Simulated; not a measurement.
# Collinear magnetic orders of Ba2NiTeO6

Does Ba2NiTeO6 prefer parallel or opposed moments?

Calculated with an electronic-structure code; PBEsol with U = 6 eV on Ni d; plane-wave spin-polarised DFT, collinear, default PAW files, self-consistent single point.

Report form: the programs' logs are mostly left out.

In doubt: warnings of the run leave room for a lower electronic state (step 2), so energies may not be the lowest and differences between runs may mislead.

## (1) The structure

The structure is trigonal, space group R-3m (No. 166). Conventional cell: a = 5.797 Å, b = 5.797 Å, c = 28.595 Å, α = 90.00°, β = 90.00°, γ = 120.00°. Nearest to Ba lie 12 O at 2.84 to 3.09 Å. Nearest to Ba lie 12 O at 2.90 to 2.95 Å. Nearest to Ni lie 6 O at 2.01 to 2.17 Å. Nearest to Te lie 6 O at 1.93 Å. Te has 6 O at 1.93 Å nearest. Nearest to O lie 1 Te at 1.93 Å and 1 Ni at 2.17 Å and 4 Ba at 2.84 to 2.94 Å. Farther neighbours and most contacts between anions are not listed.

## (2) Start 1: ferro ++

The density is converged from the given moments; the state reached depends on that start.

All moments start parallel, the simplest order.

input.yaml reads:

```yaml
crystal:
  lattice:
    - [2.8985, 1.6734497552, 9.5316633333]
    - [-2.8985, 1.6734497552, 9.5316633333]
    - [0.0, -3.3468995105, 9.5316633333]
  atoms:
    - { symbol: Ba, position: [0.28396, 0.28396, 0.28396] }
    - { symbol: Ba, position: [0.71604, 0.71604, 0.71604] }
    - { symbol: Ba, position: [0.12646, 0.12646, 0.12646] }
    - { symbol: Ba, position: [0.87354, 0.87354, 0.87354] }
    - { symbol: Ni, position: [0.4055, 0.4055, 0.4055], spin: 2.0 }
    - { symbol: Ni, position: [0.5945, 0.5945, 0.5945], spin: 2.0 }
    - { symbol: Te, position: [0.5, 0.5, 0.5] }
    - { symbol: Te, position: [0.0, 0.0, 0.0] }
    - { symbol: O, position: [0.6123, 0.1533, 0.6123] }
    - { symbol: O, position: [0.6123, 0.6123, 0.1533] }
    - { symbol: O, position: [0.1533, 0.6123, 0.6123] }
    - { symbol: O, position: [0.3877, 0.8467, 0.3877] }
    - { symbol: O, position: [0.8467, 0.3877, 0.3877] }
    - { symbol: O, position: [0.3877, 0.3877, 0.8467] }
    - { symbol: O, position: [0.8045, 0.2735, 0.8045] }
    - { symbol: O, position: [0.8045, 0.8045, 0.2735] }
    - { symbol: O, position: [0.2735, 0.8045, 0.8045] }
    - { symbol: O, position: [0.1955, 0.7265, 0.1955] }
    - { symbol: O, position: [0.7265, 0.1955, 0.1955] }
    - { symbol: O, position: [0.1955, 0.1955, 0.7265] }
magnetization:
  spin_polarized: true
kpoints:
  mp_grid: { grid: [6, 6, 6] }
hamiltonian:
  xc: pbesol
  hubbard:
    sites: [{ species: Ni, l: d, u_eff: 6.0 }]
    projectors: ortho-atomic
scf:
  occupations: { method: fermi_dirac, width: 0.05 }
checkpoint:
  write: ground.run
  compress: false
  write_wavefunctions: false
  write_every: 100000
```

The run is started by

```console
> dft run input.yaml --threads 16 --pin off --max-ram 30720MiB --backend cpu --events-out ev --progress --plain --runs-dir out
```

It took 25 s on 16 threads of Arm Neoverse V2, shared host; peak memory 6.1 GiB; 6.3 min of CPU time.

Site moment by atom:

```
atom  site moment (μB)
 Ba1              0.00
 Ba2              0.00
 Ba3              0.00
 Ba4              0.00
 Ni5              1.67
 Ni6              1.67
 Te7              0.00
 Te8              0.02
  O9              0.04
 O10              0.04
 O11              0.04
 O12              0.04
 O13              0.04
 O14              0.04
 O15              0.03
 O16              0.03
 O17              0.03
 O18              0.03
 O19              0.03
 O20              0.03
```

The run ends ferromagnetic, with moments up to 1.67 μB.

## (3) Start 2: antiferro +−

Now an order with opposed moments, at the same cutoff and smearing.

To compare like with like, the orbital state of the lowest run so far is carried over.

input.yaml: that of step 2 with these lines changed.

```diff
@@ -11,3 +11,3 @@
     - { symbol: Ni, position: [0.4055, 0.4055, 0.4055], spin: 2.0 }
-    - { symbol: Ni, position: [0.5945, 0.5945, 0.5945], spin: 2.0 }
+    - { symbol: Ni, position: [0.5945, 0.5945, 0.5945], spin: -2.0 }
     - { symbol: Te, position: [0.5, 0.5, 0.5] }
@@ -33,3 +33,34 @@
   hubbard:
-    sites: [{ species: Ni, l: d, u_eff: 6.0 }]
+    occupation_matrices:
+      a4_more:
+        matrix:
+          - [0.9958, 0.0, 0.0, 0.0, 0.0]
+          - [0.0, 0.9963, 0.0, 0.0, -0.002]
+          - [0.0, 0.0, 0.9963, -0.002, 0.0]
+          - [0.0, 0.0, -0.002, 0.9957, 0.0]
+          - [0.0, -0.002, 0.0, 0.0, 0.9957]
+      a4_less:
+        matrix:
+          - [0.9929, 0.0, 0.0, 0.0, 0.0]
+          - [0.0, 0.4411, 0.0, 0.0, -0.3962]
+          - [0.0, 0.0, 0.4411, -0.3962, 0.0]
+          - [0.0, 0.0, -0.3962, 0.7134, 0.0]
+          - [0.0, -0.3962, 0.0, 0.0, 0.7134]
+      a5_more:
+        matrix:
+          - [0.9958, 0.0, 0.0, 0.0, 0.0]
+          - [0.0, 0.9963, 0.0, 0.0, -0.002]
+          - [0.0, 0.0, 0.9963, -0.002, 0.0]
+          - [0.0, 0.0, -0.002, 0.9957, 0.0]
+          - [0.0, -0.002, 0.0, 0.0, 0.9957]
+      a5_less:
+        matrix:
+          - [0.9929, 0.0, 0.0, 0.0, 0.0]
+          - [0.0, 0.4411, 0.0, 0.0, -0.3962]
+          - [0.0, 0.0, 0.4411, -0.3962, 0.0]
+          - [0.0, 0.0, -0.3962, 0.7134, 0.0]
+          - [0.0, -0.3962, 0.0, 0.0, 0.7134]
+    sites:
+      - { site: 4, l: d, u_eff: 6.0, starting_ns: [{ spin: up, occupation_matrix: a4_more }, { spin: down, occupation_matrix: a4_less }] }
+      - { site: 5, l: d, u_eff: 6.0, starting_ns: [{ spin: up, occupation_matrix: a5_less }, { spin: down, occupation_matrix: a5_more }] }
     projectors: ortho-atomic
@@ -37,2 +68,3 @@
   occupations: { method: fermi_dirac, width: 0.05 }
+  lower_state_search: "off"
 checkpoint:
```

It took 24 s on 16 threads; peak memory 3.5 GiB.

Site moment by atom:

```
atom  site moment (μB)
 Ba1              0.00
 Ba2              0.00
 Ba3              0.00
 Ba4              0.00
 Ni5              1.66
 Ni6             -1.66
 Te7              0.00
 Te8              0.00
  O9              0.04
 O10              0.04
 O11              0.04
 O12             -0.04
 O13             -0.04
 O14             -0.04
 O15             -0.02
 O16             -0.02
 O17             -0.02
 O18              0.02
 O19              0.02
 O20              0.02
```

The run ends antiferromagnetic, with moments up to 1.66 μB, 0.735 meV an atom below the first run in free energy.

## (4) Run 3 (ferro ++)

A self-consistent run from these starting moments shows which magnetic state they lead to.

An open shell under U can end in several orbital states, so this order is run again from the occupation matrices of the lowest run so far.

input.yaml reads:

```yaml
crystal:
  lattice:
    - [2.8985, 1.6734497552, 9.5316633333]
    - [-2.8985, 1.6734497552, 9.5316633333]
    - [0.0, -3.3468995105, 9.5316633333]
  atoms:
    - { symbol: Ba, position: [0.28396, 0.28396, 0.28396] }
    - { symbol: Ba, position: [0.71604, 0.71604, 0.71604] }
    - { symbol: Ba, position: [0.12646, 0.12646, 0.12646] }
    - { symbol: Ba, position: [0.87354, 0.87354, 0.87354] }
    - { symbol: Ni, position: [0.4055, 0.4055, 0.4055], spin: 2.0 }
    - { symbol: Ni, position: [0.5945, 0.5945, 0.5945], spin: 2.0 }
    - { symbol: Te, position: [0.5, 0.5, 0.5] }
    - { symbol: Te, position: [0.0, 0.0, 0.0] }
    - { symbol: O, position: [0.6123, 0.1533, 0.6123] }
    - { symbol: O, position: [0.6123, 0.6123, 0.1533] }
    - { symbol: O, position: [0.1533, 0.6123, 0.6123] }
    - { symbol: O, position: [0.3877, 0.8467, 0.3877] }
    - { symbol: O, position: [0.8467, 0.3877, 0.3877] }
    - { symbol: O, position: [0.3877, 0.3877, 0.8467] }
    - { symbol: O, position: [0.8045, 0.2735, 0.8045] }
    - { symbol: O, position: [0.8045, 0.8045, 0.2735] }
    - { symbol: O, position: [0.2735, 0.8045, 0.8045] }
    - { symbol: O, position: [0.1955, 0.7265, 0.1955] }
    - { symbol: O, position: [0.7265, 0.1955, 0.1955] }
    - { symbol: O, position: [0.1955, 0.1955, 0.7265] }
magnetization:
  spin_polarized: true
kpoints:
  mp_grid: { grid: [6, 6, 6] }
hamiltonian:
  xc: pbesol
  hubbard:
    occupation_matrices:
      a4_more:
        matrix:
          - [0.9957, 0.0, 0.0, 0.0, 0.0]
          - [0.0, 0.9961, 0.0, 0.0, -0.0022]
          - [0.0, 0.0, 0.9961, -0.0022, 0.0]
          - [0.0, 0.0, -0.0022, 0.9954, 0.0]
          - [0.0, -0.0022, 0.0, 0.0, 0.9954]
      a4_less:
        matrix:
          - [0.9929, 0.0, 0.0, 0.0, 0.0]
          - [0.0, 0.4428, 0.0, 0.0, -0.3959]
          - [0.0, 0.0, 0.4428, -0.3959, 0.0]
          - [0.0, 0.0, -0.3959, 0.713, 0.0]
          - [0.0, -0.3959, 0.0, 0.0, 0.713]
      a5_more:
        matrix:
          - [0.9957, 0.0, 0.0, 0.0, 0.0]
          - [0.0, 0.9961, 0.0, 0.0, -0.0022]
          - [0.0, 0.0, 0.9961, -0.0022, 0.0]
          - [0.0, 0.0, -0.0022, 0.9954, 0.0]
          - [0.0, -0.0022, 0.0, 0.0, 0.9954]
      a5_less:
        matrix:
          - [0.9929, 0.0, 0.0, 0.0, 0.0]
          - [0.0, 0.4428, 0.0, 0.0, -0.3958]
          - [0.0, 0.0, 0.4428, -0.3958, 0.0]
          - [0.0, 0.0, -0.3958, 0.713, 0.0]
          - [0.0, -0.3958, 0.0, 0.0, 0.713]
    sites:
      - { site: 4, l: d, u_eff: 6.0, starting_ns: [{ spin: up, occupation_matrix: a4_more }, { spin: down, occupation_matrix: a4_less }] }
      - { site: 5, l: d, u_eff: 6.0, starting_ns: [{ spin: up, occupation_matrix: a5_more }, { spin: down, occupation_matrix: a5_less }] }
    projectors: ortho-atomic
scf:
  occupations: { method: fermi_dirac, width: 0.05 }
  lower_state_search: "off"
checkpoint:
  write: ground.run
  compress: false
  write_wavefunctions: false
  write_every: 100000
```

Wall time 25 s (16 threads); peak memory 3.5 GiB; 6.2 min of CPU time.

Site moment by atom:

(Unchanged from step 2.)

The run ends ferromagnetic, with moments up to 1.67 μB.

It ends on the same state as the earlier run of this order.

## (5) Energies of the orders

Lowest of the starts tried; no proof of the ground state. Ranking, by row:

```
 typed order        final state  order kept  energy over the lowest (meV an atom)  energy (meV a magnetic atom)  largest moment (μB)  net moment (μB a cell)  atoms
antiferro +-  antiferromagnetic         yes                                     0                             0                1.663                       0     20
    ferro ++      ferromagnetic         yes                                 0.735                         7.351                1.667                       4     20
```

## (6) Outcome

| Quantity | Value |
| --- | --- |
| lowest state found | antiferromagnetic (typed antiferro +−) |
| largest site moment in that state | 1.66 μB |
| net moment a cell in that state | 0 μB |
| next state | ferromagnetic, 7.35 meV a magnetic atom higher |

Of the runs that finished, the antiferromagnetic state from the start «antiferro +−» lies lowest, with moments up to 1.66 μB, 7.4 meV a magnetic atom below the next, a ferromagnetic state. The moments on Ni change by no more than 1 % between the orders, so they keep their size. A coupling run on the lowest state with moments reads a negative rotation (-16 meV a cell at q = (0.00, 0.00, -0.50) of its cell, a point of a coarse mesh), so another order, collinear or not, may lie lower; for orders in the ranking the self-consistent energies outweigh this reading.

**Limits.** Only 2 distinct end states were reached, which is no proof of the ground state: further patterns and wavevectors are not in the ranking. The cell is a database entry; whether it is the phase that this substance takes at low temperature was not checked, so the results belong to this structure alone. The program's own search for lower states was off in the run that this rests on.

[Logs and program files are shortened in this print: banners, set-up blocks, solver, clock and traceback lines can be left out without a mark of their own.]

[Logs are printed without paths, hosts, clocks, repeated set-up lines and the standing remarks that a program may print on its own settings, such as how far it seeks lower states.]

[Hosts, paths, dates, database ids (printed as entryN), source tags and the programs' standing remarks are cut or masked in the printed files.]

[Where a cell is said to come from a database of computed structures, the database is the Materials Project.]
